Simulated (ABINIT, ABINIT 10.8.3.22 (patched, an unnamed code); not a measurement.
# Ca2H6Os (Fm-3m): changed settings of a GW run in ABINIT

What do changed inputs do to GW on Ca2H6Os (Fm-3m)?

Program: ABINIT 10.8.3.22 (patched build). Level of theory: PBEsol and many-body steps on it, plane waves. Results are calculated unless marked as measured.

### Step 1. The starting structure

Symmetry: Fm-3m, No. 225, cubic system. Conventional cell: a = 7.230 Å, b = 7.230 Å, c = 7.230 Å, α = 90.00°, β = 90.00°, γ = 90.00°. Nearest to Ca lie 12 H at 2.56 Å. H has 1 Os at 1.71 Å and 4 H at 2.42 Å and 4 Ca at 2.56 Å nearest. Os has 6 H at 1.71 Å nearest. Farther neighbours are not listed.

The cell and positions are those that the Materials Project relaxed with its own functionals (PBE, PBE+U or r2SCAN), kept fixed. Spin-orbit coupling is left out unless a step names it.

### Step 2. Screening, 2×2×2 mesh, 83 bands, screening to 114.3 eV

This step: ABINIT 10.8.3.22 (patched build); RPA screening on PBEsol, plane waves, norm-conserving pseudopotentials.

The RPA dielectric matrix is built and inverted for each q.

The input, run.abi:

```
acell 3*1.0 Angstrom
rprim 
  -0.000000000000 3.614821300000 3.614821300000
  3.614821300000 -0.000000000000 3.614821300000
  3.614821300000 3.614821300000 -0.000000000000
ntypat 3
znucl 20 1 76
natom 9
typat 1 1 2 2 2 2 2 2 3
xred 
  0.250000000000 0.250000000000 0.250000000000
  0.750000000000 0.750000000000 0.750000000000
  0.762819760000 0.237180240000 0.237180240000
  0.237180240000 0.762819760000 0.762819760000
  0.237180240000 0.762819760000 0.237180240000
  0.762819760000 0.237180240000 0.762819760000
  0.237180240000 0.237180240000 0.762819760000
  0.762819760000 0.762819760000 0.237180240000
  0.000000000000 0.000000000000 0.000000000000
pp_dirpath "pseudos"
pseudos "Ca.upf, H.upf, Os.upf"
ecut 33
ngkpt 2 2 2
nshiftk 1
shiftk 0 0 0
kptopt 1
chksymbreak 0
istwfk *1
occopt 1
irdwfk 1
optdriver 3
nband 83
ecuteps 4.2
inclvkb 2
awtr 1
symchi 1
indata_prefix "in"
outdata_prefix "out"
tmpdata_prefix "tmp"
```

Command:

```console
abinit run.abi > log
```

Output:

```text
.Version 10.8.3.22 of ABINIT. v10.8.2 released Aug 2026.

 Symmetries : space group Fm -3 m (#225); Bravais cF (face-center cubic)
[... echo of the input left out ...]
== DATASET  1 ==================================================================
-   mpi_nproc: 1, omp_nthreads: -1 (-1 if OMP is not activated)

--- !DatasetInfo
iteration_state: {dtset: 1, }
dimensions: {natom: 9, nkpt: 3, mband: 83, nsppol: 1, nspinor: 1, nspden: 1, mpw: 5817, }
cutoff_energies: {ecut:  33.0, pawecutdg:  -1.0, }
electrons: {nelect:   4.20000000E+01, charge:   0.00000000E+00, occopt:   1.00000000E+00, tsmear:   1.00000000E-02, }

 SCREENING: Calculation of the susceptibility and dielectric matrices

 Based on a program developped by R.W. Godby, V. Olevano, G. Onida, and L. Reining.
 Incorporated in ABINIT by V. Olevano, G.-M. Rignanese, and M. Torrent.
.Using double precision arithmetic ; gwpc =  8

[... cell and pseudopotentials left out ...]
--------------------------------------------------------------------------------

 ==== K-mesh for the wavefunctions ====
 Number of points in the irreducible wedge :     3
[... list of points left out ...]
 Together with 48 symmetry operations and time-reversal symmetry
 yields     8 points in the full Brillouin Zone.

 ==== Q-mesh for the screening function ====
 Number of points in the irreducible wedge :     3
[... list of points left out ...]
 Together with 48 symmetry operations and time-reversal symmetry
 yields     8 points in the full Brillouin Zone.

 setmesh: FFT mesh size selected  =    36x   36x   36
          total number of points  =        46656

 vcoul_init : cutoff-mode = AUXILIARY_FUNCTION
 q-points for optical limit:   1
     1)      0.000010    0.000020    0.000030

- screening: taking advantage of time-reversal symmetry
- Maximum band index for partially occupied states nbvw = 21
- Remaining bands to be divided among processors   nbcw = 62
- Number of bands treated by each node ~62

 Number of electrons calculated from density =   42.0000; Expected =   42.0000
 average of density, n =  0.065881
 r_s =    1.5360
 omega_plasma =   24.7592 [eV]

 calculating chi0 at frequencies [eV] :
  1    0.000000E+00    0.000000E+00
  2    0.000000E+00    2.475921E+01

--------------------------------------------------------------------------------
  q-point number  1        q = ( 0.000000, 0.000000, 0.000000) [r.l.u.]
--------------------------------------------------------------------------------
[... chi0 elements left out ...]
 For q-point:  0.000010 0.000020 0.000030
  dielectric constant =   4.7287
  dielectric constant without local fields =   5.7233

  Average fulfillment of the sum rule on Im[epsilon] for q-point    1 :     53.43  [%]
[... wings left out ...]
  q-point number  2        q = ( 0.500000, 0.000000, 0.000000) [r.l.u.]
--------------------------------------------------------------------------------
[... chi0 elements left out ...]
  Average fulfillment of the sum rule on Im[epsilon] for q-point    2 :     61.84  [%]

 [... 1 further q-points ...]
```

Run time: 27 s. Hardware: 1 MPI rank of Arm Neoverse V2, shared host; peak memory 0.39 GiB.

Numbers from this step:

* ε∞ with local fields, on this mesh, along the program's q direction: 4.729
* the same without local fields: 5.723
* plasma frequency: 24.76 eV
* plane waves in the screening matrix: 259

Local fields lower ε∞ by 17 %. On a Γ-centred mesh this coarse the value itself is usually too large, while a short band sum pulls it down.

### Step 3. Base

The self-energy is evaluated for the states that the input lists, and the levels follow from it, in one-shot runs by the linearised quasiparticle equation.

This step: G0W0 on PBEsol, plane waves, norm-conserving pseudopotentials.

run.abi: that of step 2 with these lines changed.

```diff
@@ -30,8 +30,17 @@
 irdwfk 1
-optdriver 3
+optdriver 4
 nband 83
+gwcalctyp 0
+ecutsigx 33
+symsigma 1
+nkptgw 2
+kptgw 
+  0.5000000000 0.5000000000 0.0000000000
+  0.0000000000 0.0000000000 0.0000000000
+bdgw 
+  20 23
+  19 23
 ecuteps 4.2
-inclvkb 2
-awtr 1
-symchi 1
+irdscr 1
+ppmodel 1
 indata_prefix "in"
```

Command:

```console
abinit run.abi > log
```

Output:

```text
.Version 10.8.3.22 of ABINIT. v10.8.2 released Aug 2026.

 Symmetries : space group Fm -3 m (#225); Bravais cF (face-center cubic)
[... echo of the input left out ...]
== DATASET  1 ==================================================================
-   mpi_nproc: 1, omp_nthreads: -1 (-1 if OMP is not activated)

--- !DatasetInfo
iteration_state: {dtset: 1, }
dimensions: {natom: 9, nkpt: 3, mband: 83, nsppol: 1, nspinor: 1, nspden: 1, mpw: 5817, }
cutoff_energies: {ecut:  33.0, pawecutdg:  -1.0, }
electrons: {nelect:   4.20000000E+01, charge:   0.00000000E+00, occopt:   1.00000000E+00, tsmear:   1.00000000E-02, }

 SIGMA: Calculation of the GW corrections

 Based on a program developped by R.W. Godby, V. Olevano, G. Onida, and L. Reining.
 Incorporated in ABINIT by V. Olevano, G.-M. Rignanese, and M. Torrent.
.Using double precision arithmetic ; gwpc =  8

[... cell and pseudopotentials left out ...]
--------------------------------------------------------------------------------

 ==== K-mesh for the wavefunctions ====
 Number of points in the irreducible wedge :     3
[... list of points left out ...]
 Together with 48 symmetry operations and time-reversal symmetry
 yields     8 points in the full Brillouin Zone.

 ==== Q-mesh for screening function ====
 Number of points in the irreducible wedge :     3
[... list of points left out ...]
 Together with 48 symmetry operations and time-reversal symmetry
 yields     8 points in the full Brillouin Zone.

 vcoul_init : cutoff-mode = AUXILIARY_FUNCTION
 q-points for optical limit:   1
     1)      0.000010    0.000020    0.000030
 setmesh: FFT mesh size selected  =    50x   50x   50
          total number of points  =       125000

 Number of electrons calculated from density =   42.0000; Expected =   42.0000
 average of density, n =  0.065881
 r_s =    1.5360
 omega_plasma =   24.7592 [eV]

 === KS Band Gaps ===
  >>>> For spin  1
   Minimum direct gap =   2.6043 [eV], located at k-point      :   0.5000  0.5000  0.0000
   Fundamental gap    =   2.6043 [eV], Top of valence bands at :   0.5000  0.5000  0.0000
                                       Bottom of conduction at :   0.5000  0.5000  0.0000
 SIGMA fundamental parameters:
 PLASMON POLE MODEL  1
 number of plane-waves for SigmaX                 5817
 number of plane-waves for SigmaC and W            259
 number of plane-waves for wavefunctions          5817
 number of bands                                    83
 number of independent spin polarizations            1
 number of spinorial components                      1
 number of k-points in IBZ                           3
 number of q-points in IBZ                           3
 number of symmetry operations                      48
 number of k-points in BZ                            8
 number of q-points in BZ                            8
 number of frequencies for dSigma/dE                 9
 frequency step for dSigma/dE [eV]                0.25
 number of omega for Sigma on real axis              0
 max omega for Sigma on real axis  [eV]           0.00
 zcut for avoiding poles [eV]                     0.10

 EPSILON^-1 parameters (SCR file):
 dimension of the eps^-1 matrix on file            259
 dimension of the eps^-1 matrix used               259
 number of plane-waves for wavefunctions          5817
 number of bands                                    83
 number of q-points in IBZ                           3
 number of frequencies                               2
 number of real frequencies                          1
 number of imag frequencies                          1

 matrix elements of self-energy operator (all in [eV])

 Perturbative Calculation

--- !SelfEnergy_ee
iteration_state: {dtset: 1, }
kpoint     : [   0.500,    0.500,    0.000, ]
spin       : 1
KS_gap     :    2.604
QP_gap     :    3.834
Delta_QP_KS:    1.230
data: !SigmaeeData |
     Band     E0 <VxcDFT>   SigX SigC(E0)      Z dSigC/dE  Sig(E)    E-E0       E
       20   4.616 -17.054 -19.640   3.181   0.799  -0.252 -16.579   0.475   5.091
       21   4.616 -17.054 -19.640   3.181   0.799  -0.252 -16.579   0.475   5.091
       22   7.221 -13.746  -8.661  -3.030   0.829  -0.206 -12.042   1.705   8.925
       23   8.171 -12.329  -6.155  -3.738   0.831  -0.203 -10.304   2.025  10.196

--- !SelfEnergy_ee
iteration_state: {dtset: 1, }
kpoint     : [   0.000,    0.000,    0.000, ]
spin       : 1
KS_gap     :    4.543
QP_gap     :    6.528
Delta_QP_KS:    1.985
data: !SigmaeeData |
     Band     E0 <VxcDFT>   SigX SigC(E0)      Z dSigC/dE  Sig(E)    E-E0       E
       19   4.447 -16.649 -19.388   3.180   0.798  -0.252 -16.297   0.352   4.799
       20   4.447 -16.649 -19.388   3.180   0.798  -0.252 -16.297   0.352   4.799
       21   4.447 -16.649 -19.388   3.180   0.798  -0.252 -16.297   0.352   4.799
       22   8.990 -14.735  -8.063  -3.825   0.821  -0.218 -12.398   2.338  11.327
       23   8.990 -14.735  -8.063  -3.825   0.821  -0.218 -12.398   2.338  11.327

== END DATASET(S) ==============================================================
================================================================================

 -outvars: echo values of variables after computation  --------
           etotal      0.0000000000E+00
            nband          83
             nkpt           3
          spgroup         225
 [... the other variables as echoed above ...]

 Calculation completed.
```

It took 11 s on 1 MPI rank; peak memory 0.32 GiB.

This step gave:

```yaml
g0w0_gap_on_the_points_computed: 3.834 eV
starting_gap_on_the_mesh: 2.604 eV
k_of_the_valence_top: 0.5, 0.5, 0
k_of_the_conduction_bottom: 0.5, 0.5, 0
z_at_the_valence_top: 0.799
z_at_the_conduction_bottom: 0.829
least_direct_g0w0_gap_on_the_computed_points: 3.834 eV
```

The gap on the mesh goes from 2.60 eV to 3.83 eV, a correction of +1.23 eV.

### Step 4. Fewer bands in the self-energy

run.abi: that of step 3 with these lines changed.

```diff
@@ -31,3 +31,3 @@
 optdriver 4
-nband 83
+nband 41
 gwcalctyp 0
```

Command:

```console
abinit run.abi > log
```

Output:

```text
.Version 10.8.3.22 of ABINIT. v10.8.2 released Aug 2026.

 Symmetries : space group Fm -3 m (#225); Bravais cF (face-center cubic)
[... echo of the input left out ...]
== DATASET  1 ==================================================================
-   mpi_nproc: 1, omp_nthreads: -1 (-1 if OMP is not activated)

--- !DatasetInfo
iteration_state: {dtset: 1, }
dimensions: {natom: 9, nkpt: 3, mband: 41, nsppol: 1, nspinor: 1, nspden: 1, mpw: 5817, }
cutoff_energies: {ecut:  33.0, pawecutdg:  -1.0, }
electrons: {nelect:   4.20000000E+01, charge:   0.00000000E+00, occopt:   1.00000000E+00, tsmear:   1.00000000E-02, }

 SIGMA: Calculation of the GW corrections

 Based on a program developped by R.W. Godby, V. Olevano, G. Onida, and L. Reining.
 Incorporated in ABINIT by V. Olevano, G.-M. Rignanese, and M. Torrent.
.Using double precision arithmetic ; gwpc =  8

[... cell and pseudopotentials left out ...]
--------------------------------------------------------------------------------

 ==== K-mesh for the wavefunctions ====
 Number of points in the irreducible wedge :     3
[... list of points left out ...]
 Together with 48 symmetry operations and time-reversal symmetry
 yields     8 points in the full Brillouin Zone.

 ==== Q-mesh for screening function ====
 Number of points in the irreducible wedge :     3
[... list of points left out ...]
 Together with 48 symmetry operations and time-reversal symmetry
 yields     8 points in the full Brillouin Zone.

 vcoul_init : cutoff-mode = AUXILIARY_FUNCTION
 q-points for optical limit:   1
     1)      0.000010    0.000020    0.000030
 setmesh: FFT mesh size selected  =    50x   50x   50
          total number of points  =       125000

 Number of electrons calculated from density =   42.0000; Expected =   42.0000
[...]
number of omega for Sigma on real axis              0
 max omega for Sigma on real axis  [eV]           0.00
 zcut for avoiding poles [eV]                     0.10

 EPSILON^-1 parameters (SCR file):
 dimension of the eps^-1 matrix on file            259
 dimension of the eps^-1 matrix used               259
 number of plane-waves for wavefunctions          5817
 number of bands                                    83
 number of q-points in IBZ                           3
 number of frequencies                               2
 number of real frequencies                          1
 number of imag frequencies                          1

 matrix elements of self-energy operator (all in [eV])

 Perturbative Calculation

--- !SelfEnergy_ee
iteration_state: {dtset: 1, }
kpoint     : [   0.500,    0.500,    0.000, ]
spin       : 1
KS_gap     :    2.604
QP_gap     :    3.743
Delta_QP_KS:    1.139
data: !SigmaeeData |
     Band     E0 <VxcDFT>   SigX SigC(E0)      Z dSigC/dE  Sig(E)    E-E0       E
       20   4.616 -17.054 -19.640   3.908   0.808  -0.237 -15.985   1.069   5.685
       21   4.616 -17.054 -19.640   3.908   0.808  -0.237 -15.985   1.069   5.685
       22   7.221 -13.746  -8.661  -2.453   0.839  -0.193 -11.539   2.208   9.428
[...]
--- !SelfEnergy_ee
iteration_state: {dtset: 1, }
kpoint     : [   0.000,    0.000,    0.000, ]
spin       : 1
KS_gap     :    4.543
QP_gap     :    6.455
Delta_QP_KS:    1.912
data: !SigmaeeData |
     Band     E0 <VxcDFT>   SigX SigC(E0)      Z dSigC/dE  Sig(E)    E-E0       E
[...]
22   8.990 -14.735  -8.063  -3.231   0.831  -0.204 -11.877   2.858  11.848
       23   8.990 -14.735  -8.063  -3.231   0.831  -0.204 -11.877   2.858  11.848

== END DATASET(S) ==============================================================
================================================================================

 -outvars: echo values of variables after computation  --------
           etotal      0.0000000000E+00
            nband          41
             nkpt           3
          spgroup         225
 [... the other variables as echoed above ...]

 Calculation completed.
```

Run time: 7.2 s. Hardware: 1 MPI rank; peak memory 0.28 GiB.

Numbers from this step:

```yaml
g0w0_gap_on_the_points_computed: 3.743 eV
starting_gap_on_the_mesh: 2.604 eV
k_of_the_valence_top: 0.5, 0.5, 0
k_of_the_conduction_bottom: 0.5, 0.5, 0
z_at_the_valence_top: 0.808
z_at_the_conduction_bottom: 0.839
least_direct_g0w0_gap_on_the_computed_points: 3.743 eV
```

(Continued in part 2 of 2.)

[Paths, hosts, dates, memory and timing lines, banners, echoed tables and standing remarks are left out of the program output.]

[Logs are printed without paths, hosts, clocks, repeated set-up lines and the standing remarks that a program may print on its own settings, such as how far it seeks lower states.]

[Runs of the session that timed out or met a known fault of the program may be left out.]

[Hosts, paths, dates, database ids (printed as entryN), source tags and the programs' standing remarks are cut or masked in the printed files.]

[G0W0 gaps are taken among the corrected bands and points alone; a level outside them can change the order at an edge.]

[Where the unnamed code stands beside ABINIT at settings called matched, ABINIT's density can come from a denser mesh and the files from another edition; pairs whose starting gaps differed by over 0.03 eV were left out, so agreement reads better than it is.]
